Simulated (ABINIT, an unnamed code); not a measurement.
# Converging GW for H6PbCNCl3 (Pm) in ABINIT, part 2 of 2

Aim: raise bands and screening cutoff together for H6PbCNCl3 (Pm) and follow gap.

ABINIT 10.8.3; PBEsol and many-body steps on it, plane waves. Known limits of the many-body steps: not at the basis limit; no spin-orbit coupling; coarse k mesh.

So far. Step 3 (Screening, 2×2×2 mesh, 101 bands, screening to 76.2 eV): Local fields lower ε∞ by 12 %. On a Γ-centred mesh this coarse the value itself is usually too large, while a short band sum pulls it down. Step 4 (101 bands, 76.2 eV): The gap on the mesh goes from 2.46 eV to 4.06 eV, a correction of +1.59 eV.

## (6) 265 bands, 141.5 eV

This step: G0W0 on PBEsol, plane waves, norm-conserving pseudopotentials.

The input, run.abi:

```
acell 3*1.0 Angstrom
rprim 
  5.752832000000 0.000000000000 0.000000000000
  0.000000000000 5.764671000000 0.000000000000
  -0.002604000000 0.000000000000 5.855201000000
ntypat 5
znucl 1 82 6 7 17
natom 12
typat 1 1 1 1 1 1 2 3 4 5 5 5
xred 
  0.879476000000 0.500000000000 0.790423000000
  0.813252000000 0.344072000000 0.047387000000
  0.813252000000 0.655928000000 0.047387000000
  0.229661000000 0.354316000000 0.978538000000
  0.229661000000 0.645684000000 0.978538000000
  0.170957000000 0.500000000000 0.216412000000
  0.473988000000 0.000000000000 0.483874000000
  0.894268000000 0.500000000000 0.976848000000
  0.144932000000 0.500000000000 0.040731000000
  0.427891000000 0.000000000000 0.975558000000
  0.429192000000 0.500000000000 0.520036000000
  0.971826000000 0.000000000000 0.439660000000
pp_dirpath "pseudos"
pseudos "H.upf, Pb.upf, C.upf, N.upf, Cl.upf"
ecut 37
ngkpt 2 2 2
nshiftk 1
shiftk 0 0 0
kptopt 1
chksymbreak 0
istwfk *1
occopt 1
irdwfk 1
optdriver 4
nband 265
gwcalctyp 0
ecutsigx 37
symsigma 1
nkptgw 2
kptgw 
  0.5000000000 0.5000000000 0.5000000000
  0.0000000000 0.0000000000 0.0000000000
bdgw 
  28 31
  28 31
ecuteps 5.2
irdscr 1
ppmodel 1
indata_prefix "in"
outdata_prefix "out"
tmpdata_prefix "tmp"
```

Launch:

```bash
$ OMP_NUM_THREADS=1 mpirun -n 16 abinit run.abi > log
```

Numbers of over 12 decimals in the logs are rounded to 6 here.

The log of the run:

```text
.Version 10.8.3 of ABINIT. v10.8.2 released Aug 2026.

 Symmetries : space group Pm (#  6); Bravais mP (primitive monocl.)
[... echo of the input left out ...]
== DATASET  1 ==================================================================
-   mpi_nproc: 16, omp_nthreads: 1 (-1 if OMP is not activated)

--- !DatasetInfo
iteration_state: {dtset: 1, }
dimensions: {natom: 12, nkpt: 8, mband: 265, nsppol: 1, nspinor: 1, nspden: 1, mpw: 14134, }
cutoff_energies: {ecut:  37.0, pawecutdg:  -1.0, }
electrons: {nelect:   5.80000000E+01, charge:   0.00000000E+00, occopt:   1.00000000E+00, tsmear:   1.00000000E-02, }

 SIGMA: Calculation of the GW corrections

 Based on a program developped by R.W. Godby, V. Olevano, G. Onida, and L. Reining.
 Incorporated in ABINIT by V. Olevano, G.-M. Rignanese, and M. Torrent.
.Using double precision arithmetic ; gwpc =  8

[... cell and pseudopotentials left out ...]
--------------------------------------------------------------------------------

 ==== K-mesh for the wavefunctions ====
 Number of points in the irreducible wedge :     8
[... list of points left out ...]
 Together with  2 symmetry operations and time-reversal symmetry
 yields     8 points in the full Brillouin Zone.

 ==== Q-mesh for screening function ====
 Number of points in the irreducible wedge :     8
[... list of points left out ...]
 Together with  2 symmetry operations and time-reversal symmetry
 yields     8 points in the full Brillouin Zone.

 vcoul_init : cutoff-mode = AUXILIARY_FUNCTION
 q-points for optical limit:   1
     1)      0.000010    0.000020    0.000030
 setmesh: FFT mesh size selected  =    60x   60x   64
          total number of points  =       230400

 Number of electrons calculated from density =   58.0000; Expected =   58.0000
[...]
number of omega for Sigma on real axis              0
 max omega for Sigma on real axis  [eV]           0.00
 zcut for avoiding poles [eV]                     0.10

 EPSILON^-1 parameters (SCR file):
 dimension of the eps^-1 matrix on file            739
 dimension of the eps^-1 matrix used               739
 number of plane-waves for wavefunctions         14083
 number of bands                                   265
 number of q-points in IBZ                           8
 number of frequencies                               2
 number of real frequencies                          1
 number of imag frequencies                          1

 matrix elements of self-energy operator (all in [eV])

 Perturbative Calculation

--- !SelfEnergy_ee
iteration_state: {dtset: 1, }
kpoint     : [   0.500,    0.500,    0.500, ]
spin       : 1
KS_gap     :    2.463
QP_gap     :    4.105
Delta_QP_KS:    1.641
data: !SigmaeeData |
     Band     E0 <VxcDFT>   SigX SigC(E0)      Z dSigC/dE  Sig(E)    E-E0       E
       28  -0.548 -13.932 -18.306   2.828   0.772  -0.295 -15.126  -1.194  -1.742
       29   0.627 -15.051 -17.601   1.639   0.790  -0.265 -15.771  -0.719  -0.092
       30   3.091 -10.596  -6.392  -3.081   0.821  -0.217  -9.674   0.922   4.013
[...]
--- !SelfEnergy_ee
iteration_state: {dtset: 1, }
kpoint     : [   0.000,    0.000,    0.000, ]
spin       : 1
KS_gap     :    5.799
QP_gap     :    7.679
Delta_QP_KS:    1.880
data: !SigmaeeData |
     Band     E0 <VxcDFT>   SigX SigC(E0)      Z dSigC/dE  Sig(E)    E-E0       E
[...]
30   5.101  -7.648  -3.631  -3.213   0.842  -0.188  -6.971   0.678   5.779
       31   6.045 -11.497  -6.923  -3.393   0.804  -0.244 -10.548   0.949   6.994

== END DATASET(S) ==============================================================
================================================================================

 -outvars: echo values of variables after computation  --------
           etotal      0.0000000000E+00
            nband         265
             nkpt           8
          spgroup           6
 [... the other variables as echoed above ...]

 Calculation completed.
```

This step gave:

```
G0W0 gap on the points computed              : 4.105 eV
starting gap on the mesh                     : 2.463 eV
k of the valence top                         : 0.5, 0.5, 0.5
k of the conduction bottom                   : 0.5, 0.5, 0.5
Z at the valence top                         : 0.79
Z at the conduction bottom                   : 0.821
least direct G0W0 gap on the computed points : 4.105 eV
```

Against G0W0 in ABINIT (2×2×2 mesh, 101 bands, screening to 76.2 eV, Godby-Needs plasmon pole), the gap moves by +0.049 eV.

## (7) Screening, 2×2×2 mesh, 608 bands, screening to 217.7 eV

This step: RPA screening on PBEsol, plane waves, norm-conserving pseudopotentials.

run.abi: that of step 6 with these lines changed.

```diff
@@ -33,17 +33,8 @@
 irdwfk 1
-optdriver 4
-nband 265
-gwcalctyp 0
-ecutsigx 37
-symsigma 1
-nkptgw 2
-kptgw 
-  0.5000000000 0.5000000000 0.5000000000
-  0.0000000000 0.0000000000 0.0000000000
-bdgw 
-  28 31
-  28 31
-ecuteps 5.2
-irdscr 1
-ppmodel 1
+optdriver 3
+nband 608
+ecuteps 8
+inclvkb 2
+awtr 1
+symchi 1
 indata_prefix "in"
```

The log of the run:

```text
.Version 10.8.3 of ABINIT. v10.8.2 released Aug 2026.

 Symmetries : space group Pm (#  6); Bravais mP (primitive monocl.)
[... echo of the input left out ...]
== DATASET  1 ==================================================================
-   mpi_nproc: 16, omp_nthreads: 1 (-1 if OMP is not activated)

--- !DatasetInfo
iteration_state: {dtset: 1, }
dimensions: {natom: 12, nkpt: 8, mband: 608, nsppol: 1, nspinor: 1, nspden: 1, mpw: 14134, }
cutoff_energies: {ecut:  37.0, pawecutdg:  -1.0, }
[...]
--------------------------------------------------------------------------------
[... chi0 elements left out ...]
 For q-point:  0.000010 0.000020 0.000030
  dielectric constant =   4.8767
  dielectric constant without local fields =   5.5978

  Average fulfillment of the sum rule on Im[epsilon] for q-point    1 :     85.87  [%]
[... wings left out ...]
  q-point number  2        q = ( 0.500000, 0.000000, 0.000000) [r.l.u.]
--------------------------------------------------------------------------------
[... chi0 elements left out ...]
  Average fulfillment of the sum rule on Im[epsilon] for q-point    2 :     88.02  [%]

 [... 6 further q-points ...]
```

Numbers from this step:

| Item | Value |
| --- | --- |
| ε∞ with local fields, on this mesh, along the program's q direction | 4.877 |
| the same without local fields | 5.598 |
| plasma frequency | 20.29 eV |
| plane waves in the screening matrix | 1383 |

## (8) 608 bands, 217.7 eV

This step: G0W0 on PBEsol, plane waves, norm-conserving pseudopotentials.

run.abi: that of step 7 with these lines changed.

```diff
@@ -33,8 +33,18 @@
 irdwfk 1
-optdriver 3
+optdriver 4
 nband 608
+gwcalctyp 0
+ecutsigx 37
+symsigma 1
+nkptgw 2
+kptgw 
+  0.5000000000 0.5000000000 0.5000000000
+  0.0000000000 0.0000000000 0.0000000000
+bdgw 
+  28 31
+  28 31
 ecuteps 8
-inclvkb 2
-awtr 1
-symchi 1
+irdscr 1
+ppmodel 1
+gwmem 01
 indata_prefix "in"
```

The log of the run:

```text
.Version 10.8.3 of ABINIT. v10.8.2 released Aug 2026.

 Symmetries : space group Pm (#  6); Bravais mP (primitive monocl.)
[... echo of the input left out ...]
== DATASET  1 ==================================================================
-   mpi_nproc: 16, omp_nthreads: 1 (-1 if OMP is not activated)

--- !DatasetInfo
iteration_state: {dtset: 1, }
dimensions: {natom: 12, nkpt: 8, mband: 608, nsppol: 1, nspinor: 1, nspden: 1, mpw: 14134, }
cutoff_energies: {ecut:  37.0, pawecutdg:  -1.0, }
[...]
Band     E0 <VxcDFT>   SigX SigC(E0)      Z dSigC/dE  Sig(E)    E-E0       E
[...]
30   5.101  -7.648  -3.631  -3.351   0.841  -0.189  -7.088   0.561   5.662
       31   6.045 -11.497  -6.923  -3.687   0.804  -0.244 -10.784   0.713   6.758

== END DATASET(S) ==============================================================
================================================================================

 -outvars: echo values of variables after computation  --------
           etotal      0.0000000000E+00
            nband         608
             nkpt           8
          spgroup           6
 [... the other variables as echoed above ...]

 Calculation completed.
```

Numbers from this step:

- G0W0 gap on the points computed: 4.173 eV
- starting gap on the mesh: 2.463 eV
- k of the valence top: 0.5, 0.5, 0.5
- k of the conduction bottom: 0.5, 0.5, 0.5
- least direct G0W0 gap on the computed points: 4.173 eV

Against G0W0 in ABINIT (2×2×2 mesh, 265 bands, screening to 141.5 eV, Godby-Needs plasmon pole), the gap moves by +0.068 eV.

## (9) Side by side

```csv
run,mesh,bands,screening cutoff (eV),DFT gap (eV),gap on the mesh (eV),direct (eV),ε∞ used
"101 bands, 76.2 eV",2×2×2,101,76.2,2.463,4.056,4.056,4.89
"265 bands, 141.5 eV",2×2×2,265,141.5,2.463,4.105,4.105,4.88
"608 bands, 217.7 eV",2×2×2,608,217.7,2.463,4.173,4.173,4.88
```

## (10) Results

| Item | Value |
| --- | --- |
| 101 bands, 76.2 eV | 4.056 eV |
| 265 bands, 141.5 eV | 4.105 eV |
| 608 bands, 217.7 eV | 4.173 eV |
| known limits | not at the basis limit; no spin-orbit coupling; coarse k mesh |

**Reading.** From the first rung to the last the gap moves by +0.12 eV. The steps are not yet shrinking, so no limit is drawn. In the G0W0 runs levels were corrected at 2 k points alone, so a gap called «on the mesh» is the least over those, and an edge elsewhere would be missed. The 2×2×2 mesh is coarse for this cell, which bears on the long-range parts of exchange and screening. Where an edge is built on 6p states of lead, bismuth or thallium, scalar-relativistic gaps usually stand too wide, by a few tenths to over one eV. The many-body steps are scalar-relativistic: spin-orbit coupling is not in them.

[Paths, hosts, dates, memory and timing lines, banners, echoed tables and standing remarks are left out of the program output.]

[Logs are printed without paths, hosts, clocks, repeated set-up lines and the standing remarks that a program may print on its own settings, such as how far it seeks lower states.]

[Runs of the session that timed out or met a known fault of the program may be left out.]

[Hosts, paths, dates, database ids (printed as entryN), source tags and the programs' standing remarks are cut or masked in the printed files.]

[G0W0 gaps are taken among the corrected bands and points alone; a level outside them can change the order at an edge.]

[Where the unnamed code stands beside ABINIT at settings called matched, ABINIT's density can come from a denser mesh and the files from another edition; pairs whose starting gaps differed by over 0.03 eV were left out, so agreement reads better than it is.]
